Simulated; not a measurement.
# Charge state −1 of Li_i (4-fold void) in Li3As (P6_3/mmc), part 2 of 2

Aim: the structure, spin and electronic states of Li_i (4-fold void) in Li3As (P6_3/mmc) with charge −1. The model is a cell of 72 host atoms with 1 Li put in.

Plane-wave PAW DFT, PBEsol; relaxation and single points of a defect supercell at fixed charge in a uniform background.

So far: The starting structure; Geometry, PBEsol.

**3. Levels and charges at this geometry**

Level of this step: plane-wave PAW DFT, PBEsol; single point of a charged defect supercell on the structure relaxed with PBEsol.

This run also reports how far each state near the gap is spread.

qm1.point/input.yaml

```yaml
crystal:
  checkpoint: "../qm1.relax.run"
  host: checkpoint
total_charge: -1
basis:
  ecutwfc: 420
  xc_grid: 2
hamiltonian:
  xc: pbesol
kpoints:
  mp_grid: { grid: [1, 1, 1], shift: [0.25, 0.25, 0.25] }
scf:
  occupations: { method: fixed }
  max_iter: 60
output:
  forces: true
  eigenvalues: true
  charged_corrections:
    epsilon: [7.53, 7.53, 7.64]
    static_epsilon: [12.05, 12.05, 12.19]
    defect_position: [0.28083, 0.28083, 0.0]
  eigenstates: { localisation: true }
  populations: true
  band_densities: [{ bands: [v1, v1] }, { bands: [c1, c1] }]
  write_density: true
  write_potential: true
  volumetric_format: npy
checkpoint:
  read: "../qm1.relax.run"
  write: "../qm1.point.run"
  compress: false
  write_wavefunctions: false
  write_every: 100000
```

The run is started by

```sh
$ dft run input.yaml --threads 4 --pin off --max-ram 6594MiB --backend cpu --events-out ev --progress --plain --runs-dir out
```

Numbers of over 12 decimals in the logs are rounded to 6 here.

Log:

```text
[...]
crystal.checkpoint: the structure is that of <dir>, a `relax` run, at its step 10: its result, under pbesol at a charge of -1 e; 73 atoms read, 0 with a starting moment; crystal.structure_sha256 for this input is
[...]
Crystal: 73 atoms, lattice volume = 1128.987 Å³
Basis set: ecut = 420 eV, 22093 PW (Γ), exchange–correlation on 180×180×108 points (8 copies of the dense FFT grid, shifted against one another)
Bands: 291, of which v1, the nominal top of the filled ones, is band 218 counted from 1 (217 counted from 0)
Symmetry: 1 space group operations
[...]
k-points: 1
[...]
Stability of the state it starts from, as read at its close in the unpolarized treatment: not read negative (Ritz values of 1 − χ₀K, real part plus size of imaginary part, from 1.1 to 1.1, by its mixing steps under no symmetry)
[...]
SCF iter   1: F=—  HF=-97844.704553 eV  |F-HF|=—  |Δ(HF+E_count)|=         —  Δρ=1.10e-6  dr2=2.72e-8  ethr=1.97e-11  ⟨swp⟩=3.0  Hψ=697  notcnv=0
[...]
SCF iter   2: F=-97844.704553 eV  HF=-97844.704553 eV  |F-HF|=1.40e-9  |Δ(HF+E_count)|=  7.57e-10  Δρ=6.46e-7  dr2=5.34e-9  ethr=6.24e-12  ⟨swp⟩=6.0  Hψ=1132  notcnv=0
SCF 1 converged in 2 iterations: F = -97844.704553 eV  dr2 = 5.34e-9
[...]
SCF converged after 2 iterations
Free energy (F): -97844.704553 eV
[...]
Internal energy: -97844.704553 eV  (E = F + TS)
E sigma→0 (E₀):  -97844.704553 eV
Fermi energy:    5.785195 eV
[...]
--- Forces (eV/Å), atoms counted from 1 ---
  atom   1  Li     0.00035897    -0.00024240     0.00005541
  atom   2  Li    -0.00059760    -0.00003088    -0.00003257
  [... 1 atom left out ...]
  atom   4  Li     0.00089865    -0.00116244     0.00022492
  [... 1 atom left out ...]
  atom   6  Li     0.00208152     0.00195315    -0.00117056
  atom   7  As     0.00212717    -0.00133560    -0.00122136
  atom   8  As    -0.00044981     0.00264675     0.00155776
  [... 3 atoms left out ...]
  atom  12  Li    -0.00157215     0.00125282    -0.00228405
  [... 3 atoms left out ...]
  atom  16  As     0.00165315    -0.00074056     0.00100269
  [... 13 atoms left out ...]
  atom  30  Li     0.00111720    -0.00013216    -0.00037288
  [... 2 atoms left out ...]
  atom  33  Li     0.00156807     0.00026307     0.00363196
  atom  34  Li    -0.00283263     0.00047183     0.00627953
  [... 38 atoms left out ...]
  atom  73  Li    -0.00142673    -0.00261034    -0.00465434
  max |Σ_I F_I| component: 3.20e-6 eV/Å
[...]
F Makov-Payne    = n/a  (the rows are of the electrons' constant alone; dft place-levels tells what screens the charge)
[...]
--- Band table (eV) ---
[...]
--- Löwdin populations: 73 sites ---
  site symbol       q [e]
     0     Li      2.4217
     1     Li      2.4166
  [... 1 atom left out ...]
     3     Li      2.4167
  [... 1 atom left out ...]
     5     Li      2.4054
     6     As     16.5076
     7     As     16.5118
  [... 3 atoms left out ...]
    11     Li      2.4275
  [... 3 atoms left out ...]
    15     As     16.5063
  [... 13 atoms left out ...]
    29     Li      2.4364
  [... 2 atoms left out ...]
    32     Li      2.4601
    33     Li      2.4909
  [... 38 atoms left out ...]
    72     Li      2.5251
  spilling = 0.012531 (of n_electrons = 436.000000)
--- Band densities, each state counted as filled ---
  window                                       electrons  max residual (eV)  cut levels
  bands: [v1, v1]                               2.000000             1.4e-9           0
  bands: [c1, c1]                               2.000000             1.8e-5           0
```

Wall time 14 s (4 threads of Arm Neoverse V2, shared host); peak memory 1.9 GiB.

States next to the filling edge at the first k-point, on the run's own zero (eigenstates.tsv). The participation number counts the atoms that a state is spread over, of 73; bands count from 0.

```csv
spin,band,energy (eV),occupation,participation,largest share on,share
both,212,3.633,2.00,45.5,As71,0.04
both,213,3.836,2.00,38.9,As63,0.05
both,214,3.846,2.00,40.8,As31,0.05
both,215,3.848,2.00,39.9,As40,0.05
both,216,4.136,2.00,39.7,As8,0.04
both,217,5.785,2.00,63.7,Li34,0.04
both,218,6.043,0.00,55.9,Li34,0.04
both,219,6.061,0.00,58.2,Li58,0.04
both,220,6.098,0.00,63.8,Li9,0.03
both,221,6.372,0.00,67.6,Li66,0.03
both,222,6.423,0.00,68.6,Li25,0.02
```

Under PBEsol at one point at (¼, ¼, ¼), the highest filled state is spread over 64 of 73 atoms, and the lowest empty one, 0.26 eV above it, is spread over 56 of 73 atoms.

Löwdin populations of the atoms near the centre, and their excess over far atoms of the same element, which can also hold differences between inequivalent host sites (the log counts sites from 0):

```csv
atom,distance from the centre (Å),electrons,excess
Li73,0.67,2.525,0.109
Li4,2.15,2.417,0.001
Li6,2.16,2.405,-0.010
Li33,2.47,2.460,0.044
As7,2.67,16.508,-0.021
As8,2.67,16.512,-0.017
Li34,2.68,2.491,0.075
Li12,2.74,2.427,0.012
```

Smooth density of the highest filled band in the ab plane at fractional z = 0.000, through the centre, with atoms of Li within 0.45 Å of it.

Values in units of 1e-3 Å⁻³, 13 rows by 16 columns, each cell a mean:
```
3.4 3.4 2.5 2.4 3.1 3.2 2.6 2.0 3.1 4.7 5.0 4.1 2.7 1.5 2.1 3.0
1.2 0.8 0.5 1.1 1.2 0.9 0.6 0.6 1.8 2.2 1.7 1.0 0.5 1.0 1.6 1.5
1.4 2.0 1.6 0.4 0.4 0.7 0.9 0.9 0.4 0.6 0.8 1.1 1.3 0.9 0.4 0.7
5.0 4.6 2.8 1.7 2.3 2.9 2.9 2.3 2.5 3.2 3.1 2.8 2.0 1.4 2.5 4.0
6.1 4.9 2.6 2.3 3.7 4.3 4.1 3.8 3.5 3.3 3.1 2.7 2.1 2.3 4.0 5.7
3.3 2.1 1.2 2.8 3.4 2.8 2.4 1.6 1.4 1.4 1.2 1.1 0.9 1.7 3.2 3.7
0.4 0.9 2.0 1.8 0.8 0.3 0.3 0.6 0.5 0.3 0.4 0.5 0.6 0.8 0.8 0.5
2.6 2.7 1.4 0.6 1.5 1.5 1.9 2.2 2.1 2.5 2.6 2.5 1.8 1.0 1.4 2.0
4.1 3.1 1.7 2.1 2.0 2.6 2.8 2.6 2.1 3.2 3.9 3.6 2.7 2.2 2.8 3.7
3.4 3.2 2.0 1.7 1.1 1.3 1.6 0.7 1.7 3.1 3.1 2.5 1.7 1.3 2.2 3.1
1.0 0.6 0.4 0.5 0.4 0.3 0.6 1.7 2.4 1.3 0.5 0.5 0.6 0.8 0.9 1.0
0.8 1.1 1.2 1.2 1.7 2.3 3.2 3.0 1.3 1.6 2.6 3.1 2.7 1.4 0.5 0.6
2.9 3.1 3.0 3.2 3.7 4.2 3.8 2.3 2.6 4.8 5.7 5.3 3.8 2.2 1.9 2.4
```
Columns run along a (13.0 Å), rows up along b (13.0 Å). Atoms in or near the plane, at fractional coordinates: Li at (0.33, 0.33).

Smooth density of the lowest empty band in the ab plane at fractional z = 0.000, through the centre, with atoms of Li within 0.45 Å of it.

Ten even steps from '0' (0.03 × 1e-3 Å⁻³) to '9' (8.03 × 1e-3 Å⁻³), each cell a mean:
```
8653112467765432100000000111001356788
5321025788764321000000000000002345666
2100147887642100001110000000001122333
0000245654210001344431000000000000111
0000122210000135677531001222211000000
0000000000012457887410123455443210000
0000000001124567764211356788764210011
2110000011234555432124689998753211222
2211000000123333222346799987532234443
2110000000011221112456788764212456554
1000000000000000011234555431024666542
0002333210000000000012222100024555320
0134565421000000000000010000012321000
1346776521111111111000011000000000000
2356665422111112221111222210000000001
2344443222223112222234444321000000011
2222221222111012223567765321000000001
1110000111000111246899764210000000000
0000000000000000257998642100012221000
1111000000000000135665320001245431000
3443221000000000012221000024566541002
6666542101111100000000001235666420135
8887542122333210000000011234443212467
9875321235554321100000011222221135789
```
Columns run along a (13.0 Å), rows up along b (13.0 Å). Atoms in or near the plane, at fractional coordinates: Li at (0.33, 0.33).

Valence density in the ab plane at fractional z = 0.000, through the centre, with atoms of Li within 0.45 Å of it. It is the smooth field of the valence electrons, not physical close to the nuclei.

Ten steps, logarithmic in the rise over the least value, from '0' (0.0 e/Å³) to '9' (4.3 e/Å³), each cell a mean:
```
0000111100000000111100000000111100000
0011221000000001111100000001121100000
0113321000000112321100000011221100000
1112111111111111211111111111111111111
1111111122111111111122211111111112211
0000011222100000001232110000001122110
0000011111000000001111000000001111100
0000011100000000011110000000001110000
0000111100000000111100000000011100000
0011221100000001121100000001121100000
0112321100000112221100000011331100000
1111111111111111111111111111211111111
1111111122111111111122111111111112211
0000011222111111111222110000001122110
0000011111113421111111100000001111100
0000011111279951111110000000001110000
0000111111489621111100000000011100000
0011111111121111111100000001121100000
0112221111111111221100000011221100000
1112111111111111211111111111211111111
1111111122111111111122111111111122211
0000011222110000001232110000001133110
0000011111000000001111100000001111000
0000011110000000011110000000001110000
```
Columns run along a (13.0 Å), rows up along b (13.0 Å). Atoms in or near the plane, at fractional coordinates: Li at (0.33, 0.33).

From the caveats of place-levels on the PBEsol run of this state at one point at (¼, ¼, ¼), each cut to its opening words:

- charge −1: how wide its charge is, is not read beside other atoms or cores, and a band state would take no correction
- charge −1: a band-filling correction moves a carrier to the host's band edge, which changes its energy by -1.451 eV
- charge −1: its alignment with the host at atomic sites is doubtful: the mean over the far sites moves by -0.0669 eV from their farther parts to their nearer, more than [...]

**4. Summary of results**

```yaml
charge: −1
total_moment: none, the run has no spin polarisation
energy_gained_in_the_first_finished_relaxation_of_this_state_as_set_up: 2.14 eV, from the start as set up
largest_displacement_from_the_places_given_at_the_start: 0.67 Å
neighbours_of_li73: Li 2.44, Li 2.53, Li 2.65, Li 2.65, Li 2.67, Li 2.68, Li 2.71, Li 2.73 Å
highest_filled_state_at_the_first_k_point: spread over 64 of 73 atoms
lowest_empty_state_at_the_first_k_point: 0.26 eV above it, spread over 56 of 73 atoms
```

**Reading.** At charge −1 the cell relaxes by 2.14 eV from its start (a figure that depends in part on that start) in its first finished relaxation; after the last one (PBEsol) atoms stand up to 0.67 Å from the places given at the start; at the first k-point the highest filled state is spread over 64 of 73 atoms and the lowest empty one lies 0.26 eV above it. place-levels (PBEsol) holds charge −1 at 0 μB, and puts (0/−1) at 0.62 eV (with band filling) (no change of the lowest state) above the valence top, with a gap of 0.55 eV. The energy fell by 2.144 eV from the randomly displaced start; against the sites as typed, Li73 ends farthest off, by 0.67 Å, once the mean shift is taken out. Li73 ends 0.67 Å from where it was put, so the defect's name tells the start alone. Under PBEsol at one point at (¼, ¼, ¼), the place-levels run that reads this state adds a band-filling term of -1.45 eV, which it does where it finds carriers beyond a band edge of the host. What this leaves open: one k-point off the zone centre stands for the whole zone; the images are only 7.7 Å apart; PBEsol makes the gap too small and tends to spread out bound carriers.

[Logs are printed without paths, hosts, clocks, repeated set-up lines and the standing remarks that a program may print on its own settings, such as how far it seeks lower states.]

[Hosts, paths, dates, database ids (printed as entryN), source tags and the programs' standing remarks are cut or masked in the printed files.]

[A defect's name tells the site on which it was built; relaxed atoms can leave that site.]

[For some hosts the program warned that the k-mesh of the response run may be too coarse for force constants and the static dielectric constant; such warnings are not shown here.]
